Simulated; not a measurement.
All by the program, PBE, independent particles, without spin-orbit coupling, without spin polarisation; meshes and broadenings differ.

Q: Order these by least direct gap, lowest first.
A. BaZnPF (P4/nmm), 20.4 Å³ an atom
B. Li2HfF6 (P-31m), 11.1 Å³ an atom
C. ZnCu2SnS4 (I-4), 20.0 Å³ an atom
D. BaTiO3 (Pm-3m), 12.9 Å³ an atom

A: C (0.29 eV), A (0.44 eV), D (1.91 eV), B (7.72 eV).

For reference: BaZnPF, least direct gap 0.44 eV, ε∞ = 8.84 along the first axis, strongest peak along the first axis at 3.27 eV; BaTiO3, least direct gap 1.91 eV, ε∞ = 6.84 along the first axis, strongest peak along the first axis at 4.25 eV; ZnCu2SnS4, least direct gap 0.29 eV, ε∞ = 10.99 along the first axis, strongest peak along the first axis at 6.64 eV; Li2HfF6, least direct gap 7.72 eV, ε∞ = 2.47 along the first axis, strongest peak along the first axis at 8.39 eV.

Wall times in the study that this comes from, which may hold more runs than are used here (PBE, cutoff 420 eV), on shared hosts:

| run | formula | atoms | k-mesh | dense mesh | hardware | wall time |
| --- | --- | --- | --- | --- | --- | --- |
| SCF and bands | BaZnPF | 8 | 6×6×3 | – | 4 threads of AMD EPYC 9R14 (Zen 4) | 10 s |
| SCF and optical response | BaZnPF | 8 | 6×6×3 | 6×6×4 | 4 threads of AMD EPYC 9R14 (Zen 4) | 42 s |
| SCF and bands | BaTiO3 | 5 | 6×6×6 | – | 4 threads of Intel Xeon Platinum 8259CL at 2.50GHz (Skylake/Cascade Lake) | 7.3 s |
| SCF and optical response | BaTiO3 | 5 | 6×6×6 | 6×6×6 | 4 threads of Intel Xeon Platinum 8259CL at 2.50GHz (Skylake/Cascade Lake) | 14 s |
| SCF and bands | ZnCu2SnS4 | 8 | 6×6×6 | – | 4 threads of Arm Neoverse V2 | 20 s |
| SCF and optical response | ZnCu2SnS4 | 8 | 6×6×6 | 6×6×6 | 4 threads of Arm Neoverse V2 | 3 min |
| SCF and bands | Li2HfF6 | 9 | 5×5×5 | – | 4 threads of AMD EPYC 7R13 (Zen 3) | 2.3 s |
| SCF and optical response | Li2HfF6 | 9 | 5×5×5 | 6×6×5 | 4 threads of AMD EPYC 7R13 (Zen 3) | 36 s |
